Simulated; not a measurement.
# Al (Fm-3m): ballistic conductance, part 2 of 3

Aim: how many channels does Al (Fm-3m) offer at the Fermi level, and how does that depend on direction?

unnamed code; plane-wave DFT, PBE, PAW files; ballistic transport by layer matching (Landauer), zero bias.

So far, lead conductance per cell (G₀): step 3 (current along the normal of (100)) 1.62.

## 5. Current along the normal of (111)

The cell is set up so that its first two vectors span the (111) plane. A perfect crystal passes every channel, so the count of right-moving states at the Fermi level is the result.

System of this step: Al. Symmetry: Fm-3m, No. 225, cubic system. Conventional cell: a = 4.048 Å, b = 4.048 Å, c = 4.048 Å, α = 90.00°, β = 90.00°, γ = 90.00°. Nearest to Al lie 12 Al at 2.86 Å. built on the (1 1 1) plane.

The input, input.yaml:

```yaml
crystal:
  lattice:
    - [2.862347037, 0.0, 0.0]
    - [-1.4311735185, 2.4788652485, 0.0]
    - [0.0, 0.0, 7.0112897075]
  atoms:
    - { symbol: Al, position: [0.0, 0.0, 0.0] }
    - { symbol: Al, position: [0.3333333333, 0.6666666667, 0.3333333333] }
    - { symbol: Al, position: [0.6666666667, 0.3333333333, 0.6666666667] }
hamiltonian:
  xc: pbe
scf:
  occupations: { method: methfessel_paxton, width: 0.1 }
kpoints:
  mp_grid: { grid: [16, 16, 6] }
output:
  transmission:
    leads: [[0, 0]]
    kmesh: [34, 34]
    e_range: [-0.27, 0.27]
    de: 0.036
```

The run is started by

```
$ dft run input.yaml --threads 4 --pin off --max-ram 14336MiB --backend cpu --events-out ev --progress --plain --runs-dir out
```

Numbers of over 12 decimals in the logs are rounded to 6 here.

Log:

```text
[...]
Crystal: 3 atoms, lattice volume = 49.748 Å³
Basis set: ecut = 420 eV, 995 PW (Γ)
Bands: 9, of which v1, the nominal top of the filled ones, is band 5 counted from 1 (4 counted from 0)
Symmetry: 36 space group operations
[...]
k-points: 162 of 1536
[...]
SCF iter   1: F=—  HF=-1612.516650 eV  |F-HF|=—  |Δ(HF+E_count)|=         —  Δρ=4.57e-4  dr2=2.83e-5  ethr=1.77e-3  ⟨swp⟩=5.6  Hψ=11351  notcnv=0
[...]
SCF iter   4: F=-1612.516787 eV  HF=-1612.516787 eV  |F-HF|=9.78e-11  |Δ(HF+E_count)|=   3.34e-8  S|Δr|=    0.00e0  Δρ=6.38e-6  dr2=1.21e-8  ethr=1.11e-9  ⟨swp⟩=3.4  Hψ=5019  notcnv=0
SCF 1 converged in 4 iterations: F = -1612.516787 eV  dr2 = 1.21e-8
[...]
transmission: 108 of 1026 steps passed
transmission: 207 of 1026 steps passed
[...]
transmission: 1026 of 1026 steps passed
SCF converged after 4 iterations
[...]
Free energy (F): -1612.516787 eV
[...]
Internal energy: -1612.516743 eV  (E = F + TS)
E sigma→0 (E₀):  -1612.516776 eV
Entropy (-TS):   -0.000044 eV (-0.015 meV/atom)
Fermi energy:    7.911683 eV
[...]
--- Band table (eV; the first three rows and the last of 162) ---
[...]
--- Transmission ---
  basis      : 61 plane waves across, 9 finite elements along
  points     : 114, standing for a mesh of 34 x 34
[...]
crystal 0  : Al3, at the sites [0, 0], period 7.0113 Å: whole cells are its period
[...]
filled         : 8.9 meV over the level at which it is neutral
    channels       : 1.371107e0 a spin
[...]
slowest decay  : 0.0661 /Å at (0.2941, 0.2941)
```

Wall time 21 s (4 threads of Arm Neoverse V1, shared host); peak memory 0.34 GiB; 73 s of CPU time.

Numbers from this step:

```
free energy                                : -1612.5168 eV
Fermi energy                               : 7.912 eV
cell area                                  : 7.095 Å²
ballistic conductance of the lead          : 1.48e15 S/m²
estimated errors of the lead's conductance : 0, 3.1, 0.3 % (band edges, k-mesh, distance from neutral)
lead conductance per cell                  : 1.354 G₀
```

Per spin. Open channels, zone mean, lead against energy, zero at the Fermi level:

| energy (eV) | open channels, zone mean, lead |
| --- | --- |
| -0.270 | 1.27 |
| -0.234 | 1.29 |
| -0.198 | 1.31 |
| -0.162 | 1.30 |
| -0.126 | 1.30 |
| -0.090 | 1.29 |
| -0.054 | 1.33 |
| -0.018 | 1.34 |
| 0.018 | 1.37 |
| 0.054 | 1.36 |
| 0.090 | 1.39 |
| 0.126 | 1.43 |
| 0.162 | 1.40 |
| 0.198 | 1.41 |
| 0.234 | 1.41 |
| 0.270 | 1.44 |

Open channels over k1 and k2. At -0.0180 eV from the Fermi level (the log's summary may quote the solved energy on the other side of it).

Ten even steps from '0' (0.00) to '9' (3.00), each cell a mean:
```
6653466633356644556666666635666666
6435666433334466554466669630468666
5466665333333335566646568431033866
3666643333333333344666546630010366
5553333333333333333333555531131135
3333333333333333333333333336664666
4533333333333333333333333336468866
4663333333333333333333333335646666
6465333333333333333333333333664666
6456633333333333333333333333566366
6636653333333333333333333333366546
6663664333333333333333333333336645
6665466333333333333333333333334663
5666656433333333333333333333333366
3667754633333333333333333333333346
5668666633333333333333333333333333
3433233333333333333333333333333333
4651010036646555333333333333335566
4667220235764656664433333333466665
6668751035966654466653333333666643
6666666436666666644556643336665346
6666644634644666666556445336445566
```
Columns: k1 (b1) from -0.5 to 0.471; rows upwards: k2 (b2) from -0.5 to 0.471.

The ballistic conductance of the lead is 1.5e15 S/m², 0.82 % over the 1.5e15 S/m² of the last finished run, within the error estimates, leads' steps apart, of 5.9 and 3.1 %.

## 6. Current along the normal of (210)

The cell is set up so that its first two vectors span the (210) plane. A perfect crystal passes every channel, so the count of right-moving states at the Fermi level is the result.

This run holds the same structure in another cell (a 2.862 → 4.958 Å, b 2.862 → 4.048 Å, c 7.011 → 2.862 Å, β 90.0 → 106.8°, γ 120.0 → 65.9°).

The input, input.yaml:

```yaml
crystal:
  lattice:
    - [4.957730497, 0.0, 0.0]
    - [1.6525768323, 3.6952741352, 0.0]
    - [-0.8262884162, 0.3695274135, 2.7154608273]
  atoms:
    - { symbol: Al, position: [0.0, 0.0, 0.0] }
    - { symbol: Al, position: [0.6666666667, 0.6666666667, 0.3333333333] }
    - { symbol: Al, position: [0.3333333333, 0.3333333333, 0.6666666667] }
hamiltonian:
  xc: pbe
scf:
  occupations: { method: methfessel_paxton, width: 0.1 }
kpoints:
  mp_grid: { grid: [11, 11, 14] }
output:
  transmission:
    leads: [[0, 0]]
    kmesh: [22, 22]
    e_range: [-0.27, 0.27]
    de: 0.036
```

Log:

```text
Warning: crystal.symmetry: narrowed to the stabiliser of the k-point mesh — unitary ops 24 → 12; excluded 12 operations that carry a point of the 11×11×14 mesh (shift [0, 0, 0]) off the mesh (the run samples exactly the mesh kpoints.mp_grid names, as under crystal.symmetry.detect: false, and its converged state has the mesh's symmetry, not the crystal's; ε∞, the Born charges and the force constants of a linear response (`dielectric:` by the response, `phonons.method: dfpt`) are averaged over those of the crystal's operations that the state keeps within a tolerance, where `mesh_tensors`, `unaveraged_element` or `gamma_mean_max_change_ev_ang2` stands beside them; [rest of the remark cut]
[...]
Crystal: 3 atoms, lattice volume = 49.748 Å³
Basis set: ecut = 420 eV, 977 PW (Γ)
Bands: 9, of which v1, the nominal top of the filled ones, is band 5 counted from 1 (4 counted from 0)
Symmetry: 12 space group operations
k-points: 468 of 1694
[...]
SCF iter   1: F=—  HF=-1612.502826 eV  |F-HF|=—  |Δ(HF+E_count)|=         —  Δρ=4.82e-4  dr2=4.03e-5  ethr=1.77e-3  ⟨swp⟩=5.6  Hψ=32656  notcnv=0
[...]
SCF iter   4: F=-1612.502947 eV  HF=-1612.502947 eV  |F-HF|=4.47e-9  |Δ(HF+E_count)|=   7.74e-8  S|Δr|=    0.00e0  Δρ=6.89e-6  dr2=1.72e-8  ethr=1.11e-9  ⟨swp⟩=3.2  Hψ=14556  notcnv=0
SCF 1 converged in 4 iterations: F = -1612.502947 eV  dr2 = 1.72e-8
[...]
transmission: 56 of 532 steps passed
transmission: 108 of 532 steps passed
[...]
transmission: 532 of 532 steps passed
SCF converged after 4 iterations
[...]
Free energy (F): -1612.502947 eV
[...]
Internal energy: -1612.503316 eV  (E = F + TS)
E sigma→0 (E₀):  -1612.503039 eV
Entropy (-TS):   0.000369 eV (0.123 meV/atom)
Fermi energy:    7.872522 eV
[...]
--- Band table (eV; the first three rows and the last of 468) ---
[...]
--- Transmission ---
  basis      : 161 plane waves across, 4 finite elements along
  points     : 133, standing for a mesh of 22 x 22
[...]
crystal 0  : Al3, at the sites [0, 0], period 2.7155 Å: whole cells are its period
[...]
filled         : 24.2 meV under the level at which it is neutral
    channels       : 3.564050e0 a spin
[...]
```

It took 3.3 min on 4 threads; peak memory 0.5 GiB.

Numbers from this step:

| Quantity | Value |
| --- | --- |
| free energy | -1612.5029 eV |
| energy at zero smearing | -1612.5030 eV |
| Fermi energy | 7.873 eV |
| cell area | 18.32 Å² |
| ballistic conductance of the lead | 1.50e15 S/m² |
| estimated errors of the lead's conductance | 0, 3.6, 0.4 % (band edges, k-mesh, distance from neutral) |
| lead conductance per cell | 3.549 G₀ |

Per spin. Table of open channels, zone mean, lead by energy, zero at the Fermi level:

| energy (eV) | open channels, zone mean, lead |
| --- | --- |
| -0.270 | 3.35 |
| -0.234 | 3.33 |
| -0.198 | 3.35 |
| -0.162 | 3.42 |
| -0.126 | 3.44 |
| -0.090 | 3.47 |
| -0.054 | 3.51 |
| -0.018 | 3.54 |
| 0.018 | 3.56 |
| 0.054 | 3.56 |
| 0.090 | 3.59 |
| 0.126 | 3.61 |
| 0.162 | 3.63 |
| 0.198 | 3.66 |
| 0.234 | 3.66 |
| 0.270 | 3.70 |

Open channels over k1 and k2. At -0.0180 eV from the Fermi level (the log's summary may quote the solved energy on the other side of it).

Values, 12 rows by 16 columns, each cell a mean:
```
3.00 3.00 3.74 3.91 3.91 3.08 3.00 3.00 2.85 2.45 3.27 3.45 3.45 2.94 2.45 2.85
3.91 3.71 3.64 4.11 3.76 3.93 3.66 3.10 3.10 3.66 3.64 3.42 4.00 3.09 3.17 3.36
3.78 3.38 3.30 3.56 3.56 3.98 4.00 3.67 3.87 3.70 2.17 3.88 4.17 3.46 3.90 3.80
3.20 3.00 3.00 3.30 3.41 3.83 4.43 4.93 3.39 2.73 2.33 4.38 4.90 3.96 3.67 3.47
3.64 3.59 3.55 3.58 3.81 3.79 4.40 3.93 2.74 3.00 2.99 4.36 4.31 3.74 3.74 3.55
4.00 3.75 3.55 3.71 4.06 4.60 5.30 4.09 3.15 4.14 5.29 4.55 3.91 3.88 3.55 3.55
3.85 3.45 3.50 3.80 3.80 4.02 3.60 3.00 3.00 3.84 4.10 3.80 3.80 3.50 3.45 3.85
3.19 3.26 3.79 3.98 4.91 4.13 2.50 2.74 3.36 4.87 4.51 3.52 3.52 3.12 3.09 3.09
3.72 3.65 3.94 4.09 4.38 3.60 2.18 3.39 4.12 4.31 4.03 3.74 3.56 3.26 3.12 3.07
3.95 3.82 3.35 3.36 4.00 3.22 3.26 3.87 3.20 3.45 3.97 4.00 3.36 3.96 3.50 3.65
3.26 2.95 2.92 3.33 3.91 3.64 3.62 3.01 3.00 3.00 3.30 3.76 4.22 4.62 3.76 3.36
2.45 2.50 2.59 3.00 3.00 3.00 2.79 2.15 2.45 2.75 3.00 3.00 3.00 3.00 3.00 2.60
```
Columns: k1 (b1) from -0.5 to 0.455; rows upwards: k2 (b2) from -0.5 to 0.455.

K parallel (0, 0); listed up to 1.5 Å⁻¹. Im kz of the slowest decaying states against energy, zero at the Fermi level:

| energy (eV) | decay 1 (Å⁻¹) | decay 2 (Å⁻¹) |
| --- | --- | --- |
| -0.270 | 0.0649 | 0.369 |
| -0.234 | 0.0647 | 0.355 |
| -0.198 | 0.0642 | 0.341 |
| -0.162 | 0.0634 | 0.326 |
| -0.126 | 0.0621 | 0.310 |
| -0.090 | 0.0605 | 0.293 |
| -0.054 | 0.0585 | 0.276 |
| -0.018 | 0.0558 | 0.257 |
| 0.018 | 0.0526 | 0.236 |
| 0.054 | 0.0485 | 0.213 |
| 0.090 | 0.0433 | 0.188 |
| 0.126 | 0.0364 | 0.157 |
| 0.162 | 0.0259 | 0.119 |
| 0.198 | 0.056 | - |
| 0.234 | - | - |
| 0.270 | - | - |

The ballistic conductance of the lead is 1.5e15 S/m², 1.5 % over the 1.5e15 S/m² of the last finished run, within the error estimates, leads' steps apart, of 3.1 and 3.6 %.

## 7. Sums over the Fermi surface

This step: plane-wave DFT, PBE, PAW files; ballistic transport by layer matching (Landauer), zero bias; Drude sums at 300 K from the states by energy.

Numbers from this step:

* neutral level: 0.004507 eV from the run's Fermi level
* DOS at the Fermi level: 0.4100 states/eV a cell
* DOS at the Fermi level per atom: 0.4100 states/eV an atom
* plasma energies: 12.46, 12.46, 12.46 eV
* r.m.s. Fermi speed: 1549875 m/s
* resistivity × relaxation time, principal values: 3.15e-22, 3.15e-22, 3.15e-22 Ω m s
* resistivity × relaxation time: 3.15e-22 Ω m s

Conductivity over relaxation time, 300 K, Cartesian axes of the cell (S/(m s)):

```
3171660000000000131072                      0                      0
                     0 3171660000000000131072                      0
                     0                      0 3171660000000000131072
```

Table of density of states, thermal kernel of 300 K by energy, zero at the neutral level; read off at these points:

| energy (eV) | density of states, thermal kernel of 300 K (states/eV a cell) |
| --- | --- |
| -1.50 | 0.363 |
| -1.40 | 0.370 |
| -1.30 | 0.376 |
| -1.20 | 0.381 |
| -1.10 | 0.386 |
| -1.00 | 0.392 |
| -0.90 | 0.402 |
| -0.85 | 0.403 |
| -0.80 | 0.400 |
| -0.65 | 0.386 |
| -0.55 | 0.376 |
| -0.45 | 0.376 |
| -0.35 | 0.385 |
| -0.25 | 0.390 |
| -0.15 | 0.394 |
| -0.05 | 0.406 |
| 0.00 | 0.410 |
| 0.05 | 0.412 |
| 0.15 | 0.417 |
| 0.25 | 0.420 |
| 0.35 | 0.421 |
| 0.45 | 0.422 |
| 0.55 | 0.423 |
| 0.65 | 0.423 |
| 0.80 | 0.422 |
| 0.90 | 0.422 |
| 1.00 | 0.421 |
| 1.10 | 0.424 |
| 1.20 | 0.428 |
| 1.30 | 0.431 |
| 1.40 | 0.434 |
| 1.50 | 0.436 |

The squared plasma energy, xx = yy = zz by chemical potential, zero at the neutral level:

| chemical potential (eV) | squared plasma energy, xx = yy = zz (eV²) |
| --- | --- |
| -1.50 | 131 |
| -1.40 | 134 |
| -1.35 | 135 |
| -1.25 | 138 |
| -1.20 | 139 |
| -1.10 | 142 |
| -1.00 | 144 |
| -0.95 | 145 |
| -0.85 | 147 |
| -0.75 | 148 |
| -0.70 | 148 |
| -0.60 | 148 |
| -0.55 | 147 |
| -0.45 | 147 |
| -0.35 | 147 |
| -0.30 | 148 |
| -0.20 | 149 |
| -0.10 | 152 |
| -0.05 | 153 |
| 0.00 | 155 |
| 0.05 | 157 |
| 0.10 | 159 |
| 0.20 | 163 |
| 0.30 | 166 |
| 0.35 | 168 |
| 0.45 | 171 |
| 0.55 | 174 |
| 0.60 | 175 |
| 0.70 | 178 |
| 0.75 | 179 |
| 0.85 | 181 |
| 0.95 | 184 |
| 1.00 | 185 |
| 1.10 | 187 |
| 1.20 | 189 |
| 1.25 | 190 |
| 1.35 | 193 |
| 1.40 | 194 |
| 1.50 | 197 |

The last column is rho x lambda for a spherical Fermi surface alone. Sharvin, by row:

| run | G per area (S/m²) | 0.75 / (G per area) (Ω m²) |
| --- | --- | --- |
| hkl100 | 1.53e15 | 4.89e-16 |
| hkl110 | 1.47e15 | 5.11e-16 |
| hkl111 | 1.48e15 | 5.07e-16 |
| hkl210 | 1.50e15 | 5.00e-16 |

## 8. Transmission mesh of span 20 Å

This rung of the mesh ladder takes 10×10 points.

This step: plane-wave DFT, PBE, PAW files; ballistic transport by layer matching (Landauer), zero bias.

The input, input.yaml:

```yaml
crystal:
  lattice:
    - [2.862347037, 0.0, 0.0]
    - [-1.4311735185, 2.4788652485, 0.0]
    - [0.0, 0.0, 7.0112897075]
  atoms:
    - { symbol: Al, position: [0.0, 0.0, 0.0] }
    - { symbol: Al, position: [0.3333333333, 0.6666666667, 0.3333333333] }
    - { symbol: Al, position: [0.6666666667, 0.3333333333, 0.6666666667] }
hamiltonian:
  xc: pbe
scf:
  occupations: { method: methfessel_paxton, width: 0.1 }
kpoints:
  mp_grid: { grid: [16, 16, 6] }
output:
  transmission:
    leads: [[0, 0]]
    kmesh: [10, 10]
    e_range: [-0.27, 0.27]
    de: 0.036
```

Log:

```text
[...]
Crystal: 3 atoms, lattice volume = 49.748 Å³
Basis set: ecut = 420 eV, 995 PW (Γ)
Bands: 9, of which v1, the nominal top of the filled ones, is band 5 counted from 1 (4 counted from 0)
Symmetry: 36 space group operations
[...]
k-points: 162 of 1536
[...]
SCF iter   1: F=—  HF=-1612.516650 eV  |F-HF|=—  |Δ(HF+E_count)|=         —  Δρ=4.57e-4  dr2=2.83e-5  ethr=1.77e-3  ⟨swp⟩=5.6  Hψ=11351  notcnv=0
[...]
SCF iter   4: F=-1612.516787 eV  HF=-1612.516787 eV  |F-HF|=9.78e-11  |Δ(HF+E_count)|=   3.34e-8  S|Δr|=    0.00e0  Δρ=6.38e-6  dr2=1.21e-8  ethr=1.11e-9  ⟨swp⟩=3.4  Hψ=5019  notcnv=0
SCF 1 converged in 4 iterations: F = -1612.516787 eV  dr2 = 1.21e-8
[...]
transmission: 18 of 126 steps passed
transmission: 27 of 126 steps passed
[...]
transmission: 126 of 126 steps passed
SCF converged after 4 iterations
[...]
Free energy (F): -1612.516787 eV
[...]
Internal energy: -1612.516743 eV  (E = F + TS)
E sigma→0 (E₀):  -1612.516776 eV
Entropy (-TS):   -0.000044 eV (-0.015 meV/atom)
Fermi energy:    7.911683 eV
[...]
--- Band table (eV; the first three rows and the last of 162) ---
[...]
--- Transmission ---
  basis      : 61 plane waves across, 9 finite elements along
  points     : 14, standing for a mesh of 10 x 10
[...]
crystal 0  : Al3, at the sites [0, 0], period 7.0113 Å: whole cells are its period
[...]
filled         : 82.1 meV under the level at which it is neutral
    channels       : 1.330000e0 a spin
[...]
slowest decay  : 0.0657 /Å at (0.3000, 0.3000)
```

Wall time 3.7 s (4 threads); peak memory 0.34 GiB.

The run finished with changed settings (output.transmission.kmesh = [10, 10]); it serves as a test.

(Part 2 of 3 ends here.)

[Logs are printed without paths, hosts, clocks, repeated set-up lines and the standing remarks that a program may print on its own settings, such as how far it seeks lower states.]

[Hosts, paths, dates, database ids (printed as entryN), source tags and the programs' standing remarks are cut or masked in the printed files.]
